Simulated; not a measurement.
# Charge state +1 of In_C in C (Fd-3m)

Aim: the structure, spin and electronic states of In_C in C (Fd-3m) with charge +1. The model is a cell of 128 host atoms with 1 C taken out and 1 In put in.

Program: an electronic-structure code. Level of theory: plane-wave PAW DFT, PBEsol; relaxation and single points of a defect supercell at fixed charge in a uniform background. Results are calculated unless marked as measured.

## 1. Starting point

The cell holds 128 atoms: 127 C and 1 In. Cell: a = 10.052 Å, b = 10.052 Å, c = 10.052 Å, α = 60.0°, β = 60.0°, γ = 60.0°. It derives from C (space group Fd-3m). Nearest the centre at fractional (0.500, 0.500, 0.500): In85 at 0.00 Å, C86 at 1.54 Å, C54 at 1.54 Å, C78 at 1.54 Å, C84 at 1.54 Å, C53 at 2.51 Å, C55 at 2.51 Å, C83 at 2.51 Å. The cell carries charge +1.

The host's dielectric constants go in as inputs: 5.87 for the electrons alone, 5.87 with the ions, from a response run on this crystal (DFPT, PBEsol) at that run's own cell.

The cell's shortest repeat is 10.1 Å.

Spin is on, and the cell's moment is fixed at 2 μB.

## 2. Relaxation, PBEsol

Random displacements of about 0.05 Å break the site symmetry at the start, so that the relaxation can reach a distorted minimum if there is one. Forces are taken at one point at (¼, ¼, ¼). The cell holds 1 electron fewer than the neutral one, with a uniform background that keeps it neutral on the whole. The moment is locked at 2 μB to get this spin state; other moments, where tried, are runs of their own.

File qp1_M2.relax/input.yaml:

```yaml
crystal:
  lattice:
    - [0.0, 7.10752372, 7.10752372]
    - [7.10752372, 0.0, 7.10752372]
    - [7.10752372, 7.10752372, 0.0]
  atoms:
    - { symbol: C, position: [0.0, 0.0, 0.0] }
    - { symbol: C, position: [0.0625, 0.0625, 0.0625] }
[... 19 atom lines left out ...]
    - { symbol: C, position: [0.0625, 0.5625, 0.5625] }
[... 1 atom line left out ...]
    - { symbol: C, position: [0.0625, 0.5625, 0.8125] }
[... 21 atom lines left out ...]
    - { symbol: C, position: [0.3125, 0.3125, 0.5625] }
    - { symbol: C, position: [0.25, 0.25, 0.75] }
    - { symbol: C, position: [0.3125, 0.3125, 0.8125] }
[... 3 atom lines left out ...]
    - { symbol: C, position: [0.3125, 0.5625, 0.3125] }
    - { symbol: C, position: [0.25, 0.5, 0.5] }
    - { symbol: C, position: [0.3125, 0.5625, 0.5625] }
    - { symbol: C, position: [0.25, 0.5, 0.75] }
    - { symbol: C, position: [0.3125, 0.5625, 0.8125] }
[... 2 atom lines left out ...]
    - { symbol: C, position: [0.25, 0.75, 0.25] }
    - { symbol: C, position: [0.3125, 0.8125, 0.3125] }
    - { symbol: C, position: [0.25, 0.75, 0.5] }
    - { symbol: C, position: [0.3125, 0.8125, 0.5625] }
    - { symbol: C, position: [0.25, 0.75, 0.75] }
[... 6 atom lines left out ...]
    - { symbol: C, position: [0.5625, 0.0625, 0.5625] }
[... 1 atom line left out ...]
    - { symbol: C, position: [0.5625, 0.0625, 0.8125] }
[... 3 atom lines left out ...]
    - { symbol: C, position: [0.5625, 0.3125, 0.3125] }
    - { symbol: C, position: [0.5, 0.25, 0.5] }
    - { symbol: C, position: [0.5625, 0.3125, 0.5625] }
    - { symbol: C, position: [0.5, 0.25, 0.75] }
    - { symbol: C, position: [0.5625, 0.3125, 0.8125] }
[... 1 atom line left out ...]
    - { symbol: C, position: [0.5625, 0.5625, 0.0625] }
    - { symbol: C, position: [0.5, 0.5, 0.25] }
    - { symbol: C, position: [0.5625, 0.5625, 0.3125] }
    - { symbol: In, position: [0.5, 0.5, 0.5] }
    - { symbol: C, position: [0.5625, 0.5625, 0.5625] }
    - { symbol: C, position: [0.5, 0.5, 0.75] }
    - { symbol: C, position: [0.5625, 0.5625, 0.8125] }
[... 1 atom line left out ...]
    - { symbol: C, position: [0.5625, 0.8125, 0.0625] }
    - { symbol: C, position: [0.5, 0.75, 0.25] }
    - { symbol: C, position: [0.5625, 0.8125, 0.3125] }
    - { symbol: C, position: [0.5, 0.75, 0.5] }
    - { symbol: C, position: [0.5625, 0.8125, 0.5625] }
[... 7 atom lines left out ...]
    - { symbol: C, position: [0.8125, 0.0625, 0.5625] }
[... 4 atom lines left out ...]
    - { symbol: C, position: [0.75, 0.25, 0.25] }
    - { symbol: C, position: [0.8125, 0.3125, 0.3125] }
    - { symbol: C, position: [0.75, 0.25, 0.5] }
    - { symbol: C, position: [0.8125, 0.3125, 0.5625] }
    - { symbol: C, position: [0.75, 0.25, 0.75] }
[... 2 atom lines left out ...]
    - { symbol: C, position: [0.8125, 0.5625, 0.0625] }
    - { symbol: C, position: [0.75, 0.5, 0.25] }
    - { symbol: C, position: [0.8125, 0.5625, 0.3125] }
    - { symbol: C, position: [0.75, 0.5, 0.5] }
[... 5 atom lines left out ...]
    - { symbol: C, position: [0.75, 0.75, 0.25] }
[... 4 atom lines left out ...]
    - { symbol: C, position: [0.8125, 0.8125, 0.8125] }
  host:
    repeats: [4, 4, 4]
    atoms:
      - { symbol: C, position: [0.0, 0.0, 0.0] }
      - { symbol: C, position: [0.25, 0.25, 0.25] }
total_charge: 1
basis:
  ecutwfc: 420
  xc_grid: 2
hamiltonian:
  xc: pbesol
  pseudopotentials: { kind: paw, paw: { folder: soft_1 }, xc_functional: pbe }
kpoints:
  mp_grid: { grid: [1, 1, 1], shift: [0.25, 0.25, 0.25] }
magnetization:
  spin_polarized: true
  initial_magnetization: 2
  spin_locking: { lock_magnetization: hard }
scf:
  occupations: { method: fixed }
  max_iter: 80
output:
  forces: true
  charged_corrections:
    epsilon: 5.87
    static_epsilon: 5.87
    defect_position: [0.5, 0.5, 0.5]
relax:
  f_tol: 0.02
  max_steps: 80
  random_displacement: { amplitude: 0.05, seed: 8491 }
checkpoint:
  write: "../qp1_M2.relax.run"
  compress: false
  write_wavefunctions: true
  write_every: 100000
```

Run with:

```
$ dft run input.yaml --threads 4 --pin off --max-ram 7536MiB --backend cpu --events-out ev --progress --plain --runs-dir out
```

Numbers of over 12 decimals in the logs are rounded to 6 here.

Output:

```text
[... repeated set-up lines and file paths are left out, and long positions are rounded to six places ...]
Engine: dft, aarch64-unknown-linux-gnu
Pseudopotentials: kind: paw
Pseudopotential: C, paw, valence charge 4, recommended cutoff 420 eV (normal), soft_1/C.paw
Pseudopotential: In, paw, valence charge 13, recommended cutoff 420 eV (normal), soft_1/In.paw
Functional definition: PBEsol
  exchange = pbesol_x
  correlation = pbesol_c
Crystal: 128 atoms, lattice volume = 718.100 Å³
Basis set: ecut = 420 eV, 14163 PW (Γ), exchange–correlation on 144×144×144 points (8 copies of the dense FFT grid, shifted against one another)
Bands: 389, of which v1, the nominal top of the filled ones, is band 260 counted from 1 (259 counted from 0)
Symmetry: 1 space group operations
k-points: 1
Non-local potential: C, projectors of the file, l = 0: 2, l = 1: 2, l = 2: 1
Non-local potential: In, projectors of the file, l = 0: 2, l = 1: 2, l = 2: 2, l = 3: 1
PAW form: soft (Blöchl's): semilocal exchange-correlation on the pseudo side does not see the compensation charge
PAW frozen core: C, regenerated for the run's functional, and the local potential with it (the file was generated under x = pbe(κ = 0.804, μ = 0.219515), c = pbe(β = 0.066725))
PAW frozen core: In, regenerated for the run's functional, and the local potential with it (the file was generated under x = pbe(κ = 0.804, μ = 0.219515), c = pbe(β = 0.066725))
PAW one-centre angular grid: C, 110 points (default); XC on 64 Gauss nodes
PAW one-centre angular grid: In, 590 points (default); XC on 64 Gauss nodes
Initial density: superposition of atomic densities (chi_scale 0.1, normalization cell, long waves kept (reshape's long-wave potential 0.33 eV rms))
Starting moments: Σ|m| = 2 μB on 128 of 128 sites
Initial wavefunctions: pseudopotential atomic-orbital guess
Functional: x = pbesol(κ = 0.804, μ = 0.123457), c = pbesol(β = 0.046)
SCF iter   1: F=—  HF=-36864.206637 eV  |F-HF|=—  |Δ(HF+E_count)|=         —  Δρ=7.40e-2 (↑7.40e-2 ↓7.25e-2)  dr2=1.35e2  dr2_m=1.51e-2  M=2.000 μB ∫|m|=2.001 μB  β_m=0.30  ethr=3.10e-3  ⟨swp⟩=5.0  Hψ=2708  notcnv=0  defer=244
preconditioner: auto → Resta (q_TF=auto, 2.585 Å⁻¹)  ε∞=4.3  [insulator: Δε(μ)=0.183 eV  Ē_g=17.372 eV  n_scr=180 (ndim 8)  ℏωp=31.6 eV  f_vac=0.000  ε∞_Penn≈4.3]
spin=Collinear: Resta preconditioning applied to the charge; magnetization (m = ρ↑ − ρ↓) channel mixes plain (no charge-response kernel on spin).
SCF iter   2: F=—  HF=-36840.801208 eV  |F-HF|=—  |Δ(HF+E_count)|=    2.34e1  Δρ=5.23e-2 (↑5.23e-2 ↓5.10e-2)  dr2=5.77e1  dr2_m=9.14e-2  M=2.000 μB ∫|m|=2.007 μB  β_m=0.60  ethr=3.10e-3  ⟨swp⟩=4.5  Hψ=1656  notcnv=0  defer=251
SCF iter   3: F=—  HF=-36820.393826 eV  |F-HF|=—  |Δ(HF+E_count)|=    2.04e1  Δρ=1.17e-2 (↑1.08e-2 ↓1.17e-2)  dr2=4.47e0  dr2_m=1.75e-2  M=2.000 μB ∫|m|=2.035 μB  β_m=0.60  ethr=3.10e-3  ⟨swp⟩=3.0  Hψ=1070  notcnv=0  defer=252
SCF iter   4: F=—  HF=-36819.431129 eV  |F-HF|=—  |Δ(HF+E_count)|=   9.63e-1  Δρ=3.07e-3 (↑2.75e-3 ↓3.07e-3)  dr2=1.19e-1  dr2_m=3.53e-3  M=2.000 μB ∫|m|=2.066 μB  β_m=0.75  ethr=8.60e-4  ⟨swp⟩=3.5  Hψ=1338  notcnv=0  defer=253
SCF iter   5: F=—  HF=-36819.492274 eV  |F-HF|=—  |Δ(HF+E_count)|=   6.11e-2  Δρ=1.28e-3 (↑8.73e-4 ↓1.28e-3)  dr2=3.25e-2  dr2_m=9.59e-4  M=2.000 μB ∫|m|=2.052 μB  β_m=0.72  ethr=2.29e-5  ⟨swp⟩=4.0  Hψ=1319  notcnv=0  defer=254
SCF iter   6: F=—  HF=-36819.494114 eV  |F-HF|=—  |Δ(HF+E_count)|=   1.84e-3  Δρ=3.91e-4 (↑2.19e-4 ↓3.91e-4)  dr2=2.69e-3  dr2_m=1.26e-4  M=2.000 μB ∫|m|=2.051 μB  β_m=0.69  ethr=6.24e-6  ⟨swp⟩=4.0  Hψ=1077  notcnv=0  defer=254
SCF iter   7: F=—  HF=-36819.493384 eV  |F-HF|=—  |Δ(HF+E_count)|=   7.30e-4  Δρ=1.02e-4 (↑8.92e-5 ↓1.02e-4)  dr2=1.51e-4  dr2_m=4.06e-6  M=2.000 μB ∫|m|=2.051 μB  β_m=0.73  ethr=5.18e-7  ⟨swp⟩=3.0  Hψ=1353  notcnv=0  defer=254
SCF iter   8: F=—  HF=-36819.493456 eV  |F-HF|=—  |Δ(HF+E_count)|=   7.17e-5  Δρ=3.05e-5 (↑2.71e-5 ↓3.05e-5)  dr2=1.14e-5  dr2_m=6.04e-7  M=2.000 μB ∫|m|=2.051 μB  β_m=0.77  ethr=2.91e-8  ⟨swp⟩=3.0  Hψ=1077  notcnv=0  defer=254
SCF iter   9: F=—  HF=-36819.493463 eV  |F-HF|=—  |Δ(HF+E_count)|=   6.87e-6  Δρ=1.02e-5 (↑6.86e-6 ↓1.02e-5)  dr2=1.67e-6  dr2_m=1.05e-7  M=2.000 μB ∫|m|=2.050 μB  β_m=0.73  ethr=1.92e-9  ⟨swp⟩=5.5  Hψ=2172  notcnv=0
SCF iter  10: F=-36819.493463 eV  HF=-36819.493463 eV  |F-HF|=3.27e-9  |Δ(HF+E_count)|=   1.20e-7  Δρ=2.15e-6 (↑1.40e-6 ↓2.15e-6)  dr2=4.09e-8  dr2_m=1.09e-8  M=2.000 μB ∫|m|=2.050 μB  ethr=3.22e-10  ⟨swp⟩=4.0  Hψ=1828  notcnv=0
SCF 1 converged in 10 iterations: F = -36819.493463 eV  dr2 = 4.09e-8
  greatest PAW one-centre occupation: 0.994 electrons in one spin orbital (limit 2), on the In atom at site 84 (counted from 0), in its partial waves of l = 2
relax step   1: F+E_penalty+E_count = -36819.49346290 eV  Δ(F+E_penalty+E_count) = +0.000e0 eV  max|allowed force component| = 2.328e1 eV/Å  Δτ_max = 0.0000 Å  (10 SCF iters, dr2 threshold 1.00e-5 eV, accepted)
[... the SCF cycles and remarks between the steps are left out from here to the last step ...]
relax step   2: F+E_penalty+E_count = -36840.60933209 eV  Δ(F+E_penalty+E_count) = -2.112e1 eV  max|allowed force component| = 8.975e0 eV/Å  Δτ_max = 0.1950 Å  (7 SCF iters, dr2 threshold 1.00e-4 eV, accepted)
relax step   3: F+E_penalty+E_count = -36847.72826444 eV  Δ(F+E_penalty+E_count) = -7.119e0 eV  max|allowed force component| = 1.579e0 eV/Å  Δτ_max = 0.2000 Å  (7 SCF iters, dr2 threshold 1.00e-4 eV, accepted)
relax step   4: F+E_penalty+E_count = -36847.85178895 eV  Δ(F+E_penalty+E_count) = -1.235e-1 eV  max|allowed force component| = 9.299e-1 eV/Å  Δτ_max = 0.0458 Å  (5 SCF iters, dr2 threshold 1.00e-4 eV, accepted)
relax step   5: F+E_penalty+E_count = -36847.94920025 eV  Δ(F+E_penalty+E_count) = -9.741e-2 eV  max|allowed force component| = 2.196e-1 eV/Å  Δτ_max = 0.0223 Å  (5 SCF iters, dr2 threshold 5.40e-5 eV, accepted)
relax step   6: F+E_penalty+E_count = -36847.95623135 eV  Δ(F+E_penalty+E_count) = -7.031e-3 eV  max|allowed force component| = 1.126e-1 eV/Å  Δτ_max = 0.0067 Å  (5 SCF iters, dr2 threshold 3.01e-6 eV, accepted)
relax step   7: F+E_penalty+E_count = -36847.94211695 eV  Δ(F+E_penalty+E_count) = +1.411e-2 eV  max|allowed force component| = 3.793e-1 eV/Å  Δτ_max = 0.0147 Å  (7 SCF iters, dr2 threshold 7.92e-7 eV, rejected (line search))
relax step   8: F+E_penalty+E_count = -36847.95723010 eV  Δ(F+E_penalty+E_count) = -9.988e-4 eV  max|allowed force component| = 4.667e-2 eV/Å  Δτ_max = 0.0042 Å  (7 SCF iters, accepted)
SCF iter   1: F=—  HF=-36847.958160 eV  |F-HF|=—  |Δ(HF+E_count)|=         —  Δρ=1.29e-4 (↑8.17e-5 ↓1.29e-4)  dr2=2.92e-4  dr2_m=1.72e-5  M=2.000 μB ∫|m|=2.131 μB  β_m=0.30  ethr=2.89e-7  ⟨swp⟩=5.0  Hψ=1472  notcnv=0  defer=254
SCF iter   2: F=—  HF=-36847.958112 eV  |F-HF|=—  |Δ(HF+E_count)|=   4.72e-5  Δρ=7.50e-5 (↑5.65e-5 ↓7.50e-5)  dr2=8.28e-5  dr2_m=6.17e-6  M=2.000 μB ∫|m|=2.131 μB  β_m=0.48  ethr=5.62e-8  ⟨swp⟩=2.0  Hψ=816  notcnv=0  defer=252
SCF iter   3: F=—  HF=-36847.957401 eV  |F-HF|=—  |Δ(HF+E_count)|=   7.11e-4  Δρ=2.01e-5 (↑1.76e-5 ↓2.01e-5)  dr2=4.54e-6  dr2_m=5.58e-7  M=2.000 μB ∫|m|=2.131 μB  β_m=0.60  ethr=1.59e-8  ⟨swp⟩=2.0  Hψ=989  notcnv=0  defer=250
SCF iter   4: F=—  HF=-36847.957400 eV  |F-HF|=—  |Δ(HF+E_count)|=   8.25e-7  Δρ=3.26e-6 (↑3.26e-6 ↓3.00e-6)  dr2=1.17e-7  dr2_m=2.28e-8  M=2.000 μB ∫|m|=2.131 μB  β_m=0.73  ethr=8.72e-10  ⟨swp⟩=3.0  Hψ=1052  notcnv=0  defer=250
iter 5 did not close the SCF: its close was put off for a magnetic moment that had not settled (scf_convergence_deferred on its scf_iter line)
SCF iter   5: F=-36847.957400 eV  HF=-36847.957400 eV  |F-HF|=3.93e-9  |Δ(HF+E_count)|=   1.03e-8  Δρ=1.06e-6 (↑6.34e-7 ↓1.06e-6)  dr2=1.08e-8  dr2_m=2.54e-9  M=2.000 μB ∫|m|=2.131 μB  β_m=0.81  ethr=1.92e-11  ⟨swp⟩=4.0  Hψ=1884  notcnv=0
SCF iter   6: F=-36847.957400 eV  HF=-36847.957400 eV  |F-HF|=4.44e-10  |Δ(HF+E_count)|=  9.39e-10  Δρ=2.38e-7 (↑1.73e-7 ↓2.38e-7)  dr2=8.38e-10  dr2_m=1.56e-10  M=2.000 μB ∫|m|=2.131 μB  ethr=2.07e-12  ⟨swp⟩=1.0  Hψ=1823  notcnv=0
SCF 9 converged in 6 iterations: F = -36847.957400 eV  dr2 = 8.38e-10
relax step   9: F+E_penalty+E_count = -36847.95740036 eV  Δ(F+E_penalty+E_count) = -1.703e-4 eV  max|allowed force component| = 9.423e-3 eV/Å  Δτ_max = 0.0018 Å  (6 SCF iters, accepted)
NSCF: frozen V_eff on 1 k-points
the band table was solved once a step of the walk had ended and its energy, with any forces and stress, was formed, with the checks that follow a solve (3761 applications of the Hamiltonian). They found nothing against the state; [...]
SCF converged after 6 iterations
Stability checked in part: among states of this total moment the steps that led to this state did not find it unstable. No probe was made; neither looks for a lower state of another moment (fixed_total_moment; see scf.lower_state_search)
Magnetization: 2.0000 μB (261.0000 up, 259.0000 down)
Absolute magnetization: 2.1366 μB (∫|ρ↑−ρ↓|, with the PAW one-centre terms)
Spin contamination: 0.0035 ħ² per cell (⟨S²⟩ above its minimum at these occupations)
Per-site moments (μB) at R_I (Å): [(7.54776041257074e-5, 0.634021), (0.0017162, 0.633811), (-5.675504223222734e-5, 0.633392), [... 125 left out ...]
Free energy (F): -36847.957400 eV
Harris-Foulkes:  -36847.957400 eV  (|F-HF|=4.44e-10)
Internal energy: -36847.957400 eV  (E = F + TS)
E sigma→0 (E₀):  -36847.957400 eV
Fermi energy:    14.381777 (↑ 14.294616, ↓ 14.381777) eV
--- Per-component energies (eV) ---
  E_band       = 2429.202574
  E_kinetic    = 11701.566169
  E_local      = -7724.439351  (includes V_loc(G=0)·N_el)
  E_nonlocal   = 3251.320207
  E_hartree    = 2020.720486
  E_xc         = -6176.106999
  E_vxc        = -7565.925780  (∫ρ·V_xc dr)
  E_paw        = -16344.531906  (= ΣΔE_a)
  E_vpaw       = -1274.762346  (= ΣTr[D̂ρ^β])
  E_aug_tail   = 0.002726  (compensation charges beyond the density's cutoff)
  E_ewald      = -23579.404398
  E_core_change = 2.915665  (= ΣΔE_core)
  E_smearing   = -0.000000  (= −TS)
  E_closure    = 0.000000  (closes the sum)
  E_deformation_potential = 22.217093  (in the stress; not in F)
  Σ components = -36847.957400   (vs F -36847.957400, Δ=0.00e0)
--- Forces (eV/Å), atoms counted from 1 ---
  atom   1  C      0.00047540    -0.00074436    -0.00023727
  atom   2  C     -0.00027466     0.00054839     0.00135834
  [... 50 atoms left out ...]
  atom  53  C      0.00353855    -0.00241753    -0.00091971
  atom  54  C     -0.00230251     0.00242998     0.00195300
  atom  55  C     -0.00022187    -0.00719530    -0.00264531
  [... 5 atoms left out ...]
  atom  61  C     -0.00245736    -0.00212297    -0.00235959
  [... 16 atoms left out ...]
  atom  78  C     -0.00345884    -0.00631889    -0.00688707
  atom  79  C     -0.00078342     0.00123951    -0.00107135
  [... 4 atoms left out ...]
  atom  84  C      0.00819177     0.00110011     0.00519321
  atom  85  In    -0.00378586     0.00848706    -0.00892543
  atom  86  C     -0.00433865    -0.00586187     0.00942254
  atom  87  C     -0.00018786     0.00207058    -0.00427198
  [... 41 atoms left out ...]
  max |Σ_I F_I| component: 1.31e-5 eV/Å
--- Charged-cell corrections in eV (Makov–Payne, q = +1.000 e, ε = 5.870) ---
  F (periodic)     = -36847.957400  (uncorrected; the corrections below are reported, never added to it)
  E_corr1          = +0.395605  (monopole, q²α_M/2εL)
  F Makov-Payne    = -36847.561795  (F + E_corr1; no measured alignment; for a localised charge, not one spread in a band: unchecked)
  no potential alignment in this run, which stands beside a crystal: run the host's input off dft write-host-input, and read the two finished runs by dft place-levels (neither reads a slab, a wire or a sheet, whose cell leaves a vacuum)
--- Band table (eV) ---
  k-point 0 ↑: bands = ["-7.8009", "-6.9263", "-6.4480", "-6.4477", [... 381 left out ...] "24.7182", "24.7184", "24.7879", "24.7977"]
  k-point 0 ↓: bands = ["-7.7736", "-6.9037", "-6.4024", "-6.4021", [... 381 left out ...] "24.7443", "24.7445", "24.8082", "24.8155"]
--- Relaxed structure (9 steps of the walk, 8 accepted, 0 SCFs on fresh bases) ---
  F+E_penalty+E_count = -36847.95740036 eV   max|allowed force component| = 9.423e-3 eV/Å
  atoms:
    - { symbol: C, position: [-0.000669, 0.000415, -0.000159] }
    - { symbol: C, position: [0.061828, 0.062918, 0.062342] }
    [... 50 atoms left out ...]
    - { symbol: C, position: [0.241775, 0.501357, 0.500776] }
    - { symbol: C, position: [0.266646, 0.576918, 0.576343] }
    - { symbol: C, position: [0.243498, 0.501133, 0.754325] }
    [... 5 atoms left out ...]
    - { symbol: C, position: [0.243462, 0.754913, 0.500570] }
    [... 16 atoms left out ...]
    - { symbol: C, position: [0.575825, 0.267841, 0.576316] }
    - { symbol: C, position: [0.500058, 0.244589, 0.754308] }
    [... 4 atoms left out ...]
    - { symbol: C, position: [0.575830, 0.576879, 0.267136] }
    - { symbol: In, position: [0.500218, 0.501462, 0.500662] }
    - { symbol: C, position: [0.576371, 0.577431, 0.576966] }
    - { symbol: C, position: [0.501650, 0.502735, 0.755443] }
    [... 41 atoms left out ...]
```

Run time: 4.8 min. Hardware: 4 threads of Arm Neoverse V1, shared host; peak memory 3.4 GiB.

Step by step:

```csv
step,energy less that of the first step (eV),largest force component (eV/Å)
1,0.0000,23.2811
2,-21.1159,8.9748
3,-28.2348,1.5793
4,-28.3583,0.9299
5,-28.4557,0.2196
6,-28.4628,0.1126
7,-28.4487,0.3793
8,-28.4638,0.0467
9,-28.4639,0.0094
```

Relaxation step 7 was tried and not accepted.

The atoms that moved most (Å, from the sites as typed, ahead of the random displacement, the mean shift of all atoms taken out):

```csv
atom,dx,dy,dz,length
C84,-0.223,-0.222,0.198,0.372
C54,0.198,-0.222,-0.222,0.372
C78,-0.222,0.198,-0.222,0.371
C86,0.206,0.207,0.206,0.357
C87,0.056,0.056,0.032,0.085
C93,0.055,0.032,0.055,0.085
C117,0.032,0.056,0.055,0.085
C83,-0.048,-0.048,0.013,0.069
```

The largest force component ends at 0.0094 eV/Å, within the tolerance of 0.02 eV/Å. The energy fell by 28.46 eV, counted from the randomly displaced start.

Neighbours of In85 at the end:

```csv
atom,distance (Å)
C86,1.875
C84,1.917
C54,1.917
C78,1.918
C91,2.564
C61,2.564
C115,2.565
C55,2.565
C109,2.566
C79,2.566
C93,2.573
C117,2.574
C87,2.575
C53,2.598
C83,2.598
C77,2.598
```

[end of part 1 of 2]

[Logs are printed without paths, hosts, clocks, repeated set-up lines and the standing remarks that a program may print on its own settings, such as how far it seeks lower states.]

[Hosts, paths, dates, database ids (printed as entryN), source tags and the programs' standing remarks are cut or masked in the printed files.]

[A defect's name tells the site on which it was built; relaxed atoms can leave that site.]

[For some hosts the program warned that the k-mesh of the response run may be too coarse for force constants and the static dielectric constant; such warnings are not shown here.]
